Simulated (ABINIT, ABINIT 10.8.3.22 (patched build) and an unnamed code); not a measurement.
**Na2H6Pt (Fm-3m): Bethe-Salpeter spectra with ABINIT**

Wanted: excitons and ε₂ of Na2H6Pt (Fm-3m), with cost.

Method: LDA and many-body steps on it, plane waves, in ABINIT 10.8.3.22 (patched build) and the unnamed code.

### 1. Starting point

It takes space group Fm-3m (No. 225, cubic). Conventional cell: a = 7.259 Å, b = 7.259 Å, c = 7.259 Å, α = 90.00°, β = 90.00°, γ = 90.00°. Nearest to Na lie 12 H at 2.57 Å. Nearest to H lie 1 Pt at 1.64 Å and 4 H at 2.32 Å and 4 Na at 2.57 Å. Nearest to Pt lie 6 H at 1.64 Å. Farther neighbours are not listed.

The cell and positions are those that the Materials Project relaxed with its own functionals (PBE, PBE+U or r2SCAN), kept fixed. Spin-orbit coupling is left out unless a step names it.

### 2. Empty states on the mesh, 2×2×2 mesh, 73 bands

This step: ABINIT 10.8.3.22 (patched build); DFT, LDA, plane waves, norm-conserving pseudopotentials.

The sums over transitions need many empty states on a uniform mesh; this step solves for them.

run.abi reads:

```
acell 3*1.0 Angstrom
rprim 
  0.000000000000 3.629315950000 3.629315950000
  3.629315950000 0.000000000000 3.629315950000
  3.629315950000 3.629315950000 0.000000000000
ntypat 3
znucl 11 1 78
natom 9
typat 1 1 2 2 2 2 2 2 3
xred 
  0.750000000000 0.750000000000 0.750000000000
  0.250000000000 0.250000000000 0.250000000000
  0.774464350000 0.774464350000 0.225535650000
  0.225535650000 0.774464350000 0.225535650000
  0.774464350000 0.225535650000 0.225535650000
  0.225535650000 0.225535650000 0.774464350000
  0.774464350000 0.225535650000 0.774464350000
  0.225535650000 0.774464350000 0.774464350000
  0.000000000000 0.000000000000 0.000000000000
pp_dirpath "pseudos"
pseudos "Na.upf, H.upf, Pt.upf"
ecut 38
ngkpt 2 2 2
nshiftk 1
shiftk 0 0 0
kptopt 1
chksymbreak 0
iscf -2
irdden 1
istwfk *1
nband 73
nbdbuf 6
tolwfr 1e-09
nstep 60
prtvol 0
indata_prefix "in"
outdata_prefix "out"
tmpdata_prefix "tmp"
```

The run is started by

```bash
> abinit run.abi > log
```

Numbers of over 12 decimals in the logs are rounded to 6 here.

The log of the run:

```text
.Version 10.8.3.22 of ABINIT. v10.8.2 released Aug 2026.

 Symmetries : space group Fm -3 m (#225); Bravais cF (face-center cubic)
[... echo of the input left out ...]
== DATASET  1 ==================================================================
-   mpi_nproc: 1, omp_nthreads: -1 (-1 if OMP is not activated)

--- !DatasetInfo
iteration_state: {dtset: 1, }
dimensions: {natom: 9, nkpt: 3, mband: 73, nsppol: 1, nspinor: 1, nspden: 1, mpw: 7239, }
cutoff_energies: {ecut:  38.0, pawecutdg:  -1.0, }
[...]
1.07819    1.07819    1.07819    1.09349    1.09349    1.09349    1.12146    1.12146
   1.15942    1.15942    1.15942    1.16693    1.16693    1.16693    1.20624    1.20624
   1.20624
 prteigrs : prtvol=0 or 1, do not print more k-points.

== END DATASET(S) ==============================================================
================================================================================

 -outvars: echo values of variables after computation  --------
            nband          73
             nkpt           3
          spgroup         225
 [... the other variables as echoed above ...]

 Calculation completed.
```

Elapsed: 42 s, on 1 MPI rank of Arm Neoverse V1, shared host; peak memory 0.1 GiB.

Numbers from this step:

```yaml
gap: 3.341 eV
k_of_the_valence_top: 0.5, 0, 0
k_of_the_conduction_bottom: 0.5, 0.5, 0
least_direct_gap: 4.115 eV
k_points_computed: 3
lowest_point_of_the_top_converged_band_above_the_valence_top: 31.28 eV
```

On this mesh the gap is 3.341 eV.

The density comes from a self-consistent run that is not shown.

### 3. Screening, 2×2×2 mesh, 67 bands, screening to 98 eV

The RPA dielectric matrix is built and inverted for each q.

This step: RPA screening on LDA, plane waves, norm-conserving pseudopotentials.

Edit run.abi of step 2 so:

```diff
@@ -27,10 +27,11 @@
 chksymbreak 0
-iscf -2
-irdden 1
 istwfk *1
-nband 73
-nbdbuf 6
-tolwfr 1e-09
-nstep 60
-prtvol 0
+occopt 1
+irdwfk 1
+optdriver 3
+nband 67
+ecuteps 3.6
+inclvkb 2
+awtr 1
+symchi 1
 indata_prefix "in"
```

The run is started by

```bash
> abinit run.abi > log
```

The log of the run:

```text
.Version 10.8.3.22 of ABINIT. v10.8.2 released Aug 2026.

 Symmetries : space group Fm -3 m (#225); Bravais cF (face-center cubic)
[... echo of the input left out ...]
== DATASET  1 ==================================================================
-   mpi_nproc: 1, omp_nthreads: -1 (-1 if OMP is not activated)

--- !DatasetInfo
iteration_state: {dtset: 1, }
dimensions: {natom: 9, nkpt: 3, mband: 67, nsppol: 1, nspinor: 1, nspden: 1, mpw: 7239, }
cutoff_energies: {ecut:  38.0, pawecutdg:  -1.0, }
[...]
--------------------------------------------------------------------------------
[... chi0 elements left out ...]
 For q-point:  0.000010 0.000020 0.000030
  dielectric constant =   4.1060
  dielectric constant without local fields =   5.0800

  Average fulfillment of the sum rule on Im[epsilon] for q-point    1 :     35.60  [%]
[... wings left out ...]
  q-point number  2        q = ( 0.500000, 0.000000, 0.000000) [r.l.u.]
--------------------------------------------------------------------------------
[... chi0 elements left out ...]
  Average fulfillment of the sum rule on Im[epsilon] for q-point    2 :     42.74  [%]

 [... 1 further q-points ...]
```

Wall time 22 s (1 MPI rank); peak memory 0.37 GiB.

This step gave:

```
ε∞ with local fields, on this mesh, along the program's q direction : 4.106
the same without local fields                                       : 5.08
plasma frequency                                                    : 24.61 eV
plane waves in the screening matrix                                 : 181
```

Local fields lower ε∞ by 19 %. On a Γ-centred mesh this coarse the value itself is usually too large, while a short band sum pulls it down.

### 4. Self-energy, 2×2×2 mesh, 67 bands, screening to 98 eV

The self-energy is evaluated for the states that the input lists, and the levels follow from it, in one-shot runs by the linearised quasiparticle equation.

This step: G0W0 on LDA, plane waves, norm-conserving pseudopotentials.

Edit run.abi of step 3 so:

```diff
@@ -30,8 +30,19 @@
 irdwfk 1
-optdriver 3
+optdriver 4
 nband 67
+gwcalctyp 0
+ecutsigx 38
+symsigma 1
+nkptgw 3
+kptgw 
+  0.5000000000 0.0000000000 0.0000000000
+  0.5000000000 0.5000000000 0.0000000000
+  0.0000000000 0.0000000000 0.0000000000
+bdgw 
+  20 23
+  20 23
+  19 24
 ecuteps 3.6
-inclvkb 2
-awtr 1
-symchi 1
+irdscr 1
+ppmodel 1
 indata_prefix "in"
```

The run is started by

```bash
> abinit run.abi > log
```

The log of the run:

```text
.Version 10.8.3.22 of ABINIT. v10.8.2 released Aug 2026.

 Symmetries : space group Fm -3 m (#225); Bravais cF (face-center cubic)
[... echo of the input left out ...]
== DATASET  1 ==================================================================
-   mpi_nproc: 1, omp_nthreads: -1 (-1 if OMP is not activated)

--- !DatasetInfo
iteration_state: {dtset: 1, }
dimensions: {natom: 9, nkpt: 3, mband: 67, nsppol: 1, nspinor: 1, nspden: 1, mpw: 7239, }
cutoff_energies: {ecut:  38.0, pawecutdg:  -1.0, }
[...]
Minimum direct gap =   6.3446 [eV], located at k-point      :   0.5000  0.5000  0.0000
   Fundamental gap    =   5.4776 [eV], Top of valence bands at :   0.5000  0.0000  0.0000
                                       Bottom of conduction at :   0.5000  0.5000  0.0000

== END DATASET(S) ==============================================================
================================================================================

 -outvars: echo values of variables after computation  --------
           etotal      0.0000000000E+00
            nband          67
             nkpt           3
          spgroup         225
 [... the other variables as echoed above ...]

 Calculation completed.
```

Elapsed: 12 s, on 1 MPI rank; peak memory 0.34 GiB.

Numbers from this step:

* G0W0 gap on the points computed: 5.478 eV
* starting gap on the mesh: 3.341 eV
* k of the valence top: 0.5, 0, 0
* k of the conduction bottom: 0.5, 0.5, 0
* least direct G0W0 gap on the computed points: 6.345 eV

The gap on the mesh goes from 3.34 eV to 5.48 eV, a correction of +2.14 eV.

The gap opens by 2.137 eV; the next steps shift the empty bands rigidly by 2.137 eV. The least direct G0W0 gap is 6.345 eV, so this shift leaves the direct transitions −0.09 eV off.

### 5. Excitons

Optical absorption needs the electron-hole interaction, solved here in a basis of vertical transitions on the mesh.

This step: Bethe-Salpeter equation on LDA with a scissors shift, plane waves, norm-conserving pseudopotentials.

Edit run.abi of step 4 so:

```diff
@@ -30,19 +30,17 @@
 irdwfk 1
-optdriver 4
-nband 67
-gwcalctyp 0
-ecutsigx 38
-symsigma 1
-nkptgw 3
-kptgw 
-  0.5000000000 0.0000000000 0.0000000000
-  0.5000000000 0.5000000000 0.0000000000
-  0.0000000000 0.0000000000 0.0000000000
-bdgw 
-  20 23
-  20 23
-  19 24
+optdriver 99
+bs_calctype 1
+mbpt_sciss 2.137 eV
+bs_loband 14
+nband 27
+bs_exchange_term 1
+bs_coulomb_term 11
+bs_coupling 0
+bs_algorithm 1
+bs_freq_mesh 0 12 0.1 eV
+zcut 0.15 eV
 ecuteps 3.6
+ecutwfn 19
+inclvkb 2
 irdscr 1
-ppmodel 1
 indata_prefix "in"
```

The run is started by

```bash
> abinit run.abi > log
```

The log of the run:

```text
.Version 10.8.3.22 of ABINIT. v10.8.2 released Aug 2026.

 Symmetries : space group Fm -3 m (#225); Bravais cF (face-center cubic)
[... echo of the input left out ...]
== DATASET  1 ==================================================================
-   mpi_nproc: 1, omp_nthreads: -1 (-1 if OMP is not activated)

--- !DatasetInfo
iteration_state: {dtset: 1, }
dimensions: {natom: 9, nkpt: 3, mband: 27, nsppol: 1, nspinor: 1, nspden: 1, mpw: 2637, }
cutoff_energies: {ecut:  19.0, pawecutdg:  -1.0, }
electrons: {nelect:   4.20000000E+01, charge:   0.00000000E+00, occopt:   1.00000000E+00, tsmear:   1.00000000E-02, }

 Exciton: Calculation of dielectric properties by solving the Bethe-Salpeter equation
 in frequency domain and reciprocal space on a transitions basis set.
 Based on a program developed by L. Reining, V. Olevano, F. Sottile,
 S. Albrecht, and G. Onida. Incorporated in ABINIT by M. Giantomassi.

.Using double precision arithmetic ; gwpc =  8

[... cell and pseudopotentials left out ...]
--------------------------------------------------------------------------------

 ==== K-mesh for the wavefunctions ====
 Number of points in the irreducible wedge :     3
[... list of points left out ...]
 Together with 48 symmetry operations and time-reversal symmetry
 yields     8 points in the full Brillouin Zone.

 ==== Q-mesh for the screening function ====
 Number of points in the irreducible wedge :     3
[... list of points left out ...]
 Together with 48 symmetry operations and time-reversal symmetry
 yields     8 points in the full Brillouin Zone.

 vcoul_init : cutoff-mode = AUXILIARY_FUNCTION
 q-points for optical limit:   1
     1)      0.000010    0.000020    0.000030
 setmesh: FFT mesh size selected  =    27x   27x   27
          total number of points  =        19683

 ==== Fundamental parameters for the solution of the Bethe-Salpeter equation: ====
 Algorithm: Direct diagonalization.
 Dimension of the v, W matrices,  npweps  = 181
 Cutoff for the wavefunctions,    npwwfn  = 2637
 Number of k-points in the IBZ,   nkibz   = 3
 Highest empty band included,     nband   = 27
 === Spin UP ===
 Number of resonant transitions          384
 Lowest occupied state                   14
 Highest occupied state                  21
 Lowest unoccupied state                 22
 Highest unoccupied state                27
 Minimum frequency [eV]           Emin    =   0.00
 Maximum frequency [eV]           Emax    =  12.00
 Frequency step [eV]              dE      =   0.10
 Lorentzian broadening [eV]       eta     =   0.15
 RPA L0 with KS energies and KS wavefunctions
 Scissors operator energy [eV] =          2.14
 Local fields effects (v term) included
 Excitonic effects (W term) included
 Full W_GG' included
 W is read from an external SCR file
 Resonant-only calculation (Hermitian case)

 Calculating epsilon_Macro(q-->0,w), along the following directions:
 q = (  1.260414  0.000000  0.000000) [r.l.u.]
 q = (  0.000000  1.260414  0.000000) [r.l.u.]
 q = (  0.000000  0.000000  1.260414) [r.l.u.]
 q = (  0.000000  1.091550  1.091550) [r.l.u.]
 q = (  1.091550  0.000000  1.091550) [r.l.u.]
 q = (  1.091550  1.091550  0.000000) [r.l.u.]
 Number of electrons calculated from density =   41.9288; Expected =   42.0000
 average of density, n =  0.064985
 r_s =    1.5430
 omega_plasma =   24.5902 [eV]

. Writing resonant excitonic Hamiltonian on file out_BSR; file size=   0.00 [Gb].
 Direct diagonalization of the resonant excitonic Hamiltonian, Matrix size= 384
. Using LAPACK sequential version.
 Excitonic eigenvalues in eV up to n=   32
   5.22233   5.26802   5.27572   5.29250   5.37423   5.39213   5.39351   5.48174
   5.48365   5.76755   5.76811   5.83631   6.06795   6.06828   6.16055   6.30065
   6.36306   6.36861   6.68171   6.68244   6.73978   6.90133   6.90303   6.90453
   6.90788   6.90802   6.94748   7.00298   7.00488   7.00582   7.07488   7.08458

 First excitonic eigenvalue=    5.22 [eV]
 Last  excitonic eigenvalue=   18.15 [eV]

 GW  direct gap       6.25  0.00 [eV]
 EXC direct gap       5.22  0.00 [eV]
 EXC binding energy   1.03  0.00 [eV]

 Excitonic eigenvalues up to the GW energy gap [eV]
  1 (  5.22  0.00)
  2 (  5.27  0.00)
  3 (  5.28  0.00)
  4 (  5.29  0.00)
  5 (  5.37  0.00)
  6 (  5.39  0.00)
[...]
13 (  6.07  0.00)
 14 (  6.07  0.00)
 15 (  6.16  0.00)

 Macroscopic dielectric function:
 omega [eV] <KS_RPA_nlf>  <GW_RPA_nlf>  <BSE>
   0.0000   4.5724   0.0000   3.5970   0.0000   3.9949   0.0000
   0.1000   4.5736   0.0037   3.5974   0.0013   3.9955   0.0021
   0.2000   4.5772   0.0073   3.5987   0.0026   3.9976   0.0041
   0.3000   4.5833   0.0110   3.6008   0.0039   4.0011   0.0062
   0.4000   4.5919   0.0148   3.6038   0.0052   4.0059   0.0083
   0.5000   4.6030   0.0187   3.6077   0.0065   4.0121   0.0105
   0.6000   4.6167   0.0226   3.6125   0.0078   4.0198   0.0126
   0.7000   4.6331   0.0267   3.6181   0.0092   4.0289   0.0148
   0.8000   4.6522   0.0309   3.6247   0.0105   4.0395   0.0171
   0.9000   4.6741   0.0353   3.6322   0.0119   4.0517   0.0194

 Writing KS-RPA macroscopic dielectric function without local fields to file: out_RPA_NLF_MDF
 Writing GW-RPA macroscopic dielectric function without local fields to file: out_GW_NLF_MDF
 Writing EXC Macroscopic dielectric function to file: out_EXC_MDF

== END DATASET(S) ==============================================================
================================================================================

 -outvars: echo values of variables after computation  --------
           etotal      0.0000000000E+00
            nband          27
             nkpt           3
          spgroup         225
 [... the other variables as echoed above ...]

 Calculation completed.
```

Run time: 21 s. Hardware: 1 MPI rank; peak memory 0.13 GiB.

Numbers from this step:

| Quantity | Value |
| --- | --- |
| direct gap of the transition levels | 6.252 eV |
| transitions in the window | 384 |
| first strong exciton (over a fiftieth of the strongest listed) | 5.268 eV |
| lowest state | 5.222 eV |
| binding of the lowest state below the direct gap | 1.030 eV |
| Coulomb term of one mesh cell | 1.089 eV |

The binding is 0.95 times the screened Coulomb term of one mesh cell (1.09 eV), so it is not shown settled.

The lowest state lies at 5.222 eV, 1.030 eV under the direct gap.

Lines within 3 meV are set at the lowest of them, and the highest group, which the list may cut short, is left out. Exciton lines, with heights relative to the strongest:

```
position (eV)  lines merged  oscillator strength, relative
        5.222             1                            0.0
        5.268             1                             10
        5.276             1                             15
        5.293             1                            4.1
        5.374             1                             70
        5.392             2                            100
        5.482             2                            1.9
        5.768             2                            0.1
        5.836             1                            0.0
        6.068             2                            0.0
        6.160             1                            0.0
```

The ε₂ has structure finer than the step of the table below, so its rows give means over 0.25 eV, whole bins alone (the curve runs from 0 to 11.9 eV). Peaks (eV: height): BSE 5.400: 15.2, 6.900: 26.1; no electron-hole interaction 6.300: 11.7, 7.800: 22.3, 8.800: 10.6, 9.600: 7.38, 10.600: 5.56; Kohn-Sham, no shift 4.100: 12.6, 5.700: 21.4, 6.700: 10.6, 7.500: 7.45, 8.400: 5.38.

Mean over the three Cartesian directions of q; broadening 0.15 eV; transition window only. Limits: finite bands, cutoff and mesh; no spin polarisation; d states lean on the start; no spin-orbit coupling; coarse k mesh; exciton not shown settled in the k mesh. The ε₂ by photon energy; means over each step:

```
photon energy (eV)      BSE  no electron-hole interaction  Kohn-Sham, no shift
              0.25  0.00517                       0.00325              0.00918
              0.50   0.0105                       0.00650               0.0187
              0.75   0.0160                       0.00985               0.0288
              1.00   0.0218                        0.0134               0.0399
              1.25   0.0281                        0.0171               0.0525
              1.50   0.0351                        0.0210               0.0673
              1.75   0.0429                        0.0254               0.0852
              2.00   0.0519                        0.0301                0.108
              2.25   0.0624                        0.0354                0.137
              2.50   0.0750                        0.0415                0.178
              2.75   0.0904                        0.0484                0.238
              3.00    0.110                        0.0565                0.334
              3.25    0.135                        0.0661                0.511
              3.50    0.169                        0.0777                0.920
              3.75    0.216                        0.0921                 2.29
              4.00    0.288                         0.110                 8.12
              4.25    0.406                         0.134                 7.72
              4.50    0.627                         0.167                 2.65
              4.75     1.14                         0.214                 2.42
              5.00     2.95                         0.287                 4.71
              5.25     10.1                         0.410                 4.91
              5.50     9.94                         0.660                 12.0
              5.75     3.31                          1.32                 17.1
              6.00     2.54                          4.20                 6.75
              6.25     5.00                          10.1                 3.29
              6.50     6.78                          4.59                 5.75
              6.75     14.5                          2.18                 8.02
              7.00     19.6                          3.35                 3.23
              7.25     6.36                          4.98                 3.45
              7.50     2.81                          6.50                 6.05
              7.75     3.64                          17.2                 2.76
              8.00     3.74                          12.2                 1.87
              8.25     1.63                          4.30                 3.21
              8.50     1.69                          3.66                 4.53
              8.75     3.02                          8.12                 2.83
              9.00     1.91                          5.51                 1.54
              9.25     1.09                          2.69                0.716
              9.50     1.88                          5.03                0.456
              9.75     2.98                          4.83                0.581
             10.00     1.51                          1.99                0.737
             10.25     1.64                          2.18                0.454
             10.50     1.83                          4.36                0.686
             10.75    0.843                          3.65                 1.72
             11.00    0.824                          2.33                 1.11
             11.25    0.818                          1.06                0.706
             11.50    0.593                         0.550                 1.22
             11.75     1.29                         0.459                 1.04
```

[end of part 1 of 4]

[Paths, hosts, dates, memory and timing lines, banners, echoed tables and standing remarks are left out of the program output.]

[Logs are printed without paths, hosts, clocks, repeated set-up lines and the standing remarks that a program may print on its own settings, such as how far it seeks lower states.]

[Runs of the session that timed out or met a known fault of the program may be left out.]

[Hosts, paths, dates, database ids (printed as entryN), source tags and the programs' standing remarks are cut or masked in the printed files.]

[G0W0 gaps are taken among the corrected bands and points alone; a level outside them can change the order at an edge.]

[Where the unnamed code stands beside ABINIT at settings called matched, ABINIT's density can come from a denser mesh and the files from another edition; pairs whose starting gaps differed by over 0.03 eV were left out, so agreement reads better than it is.]
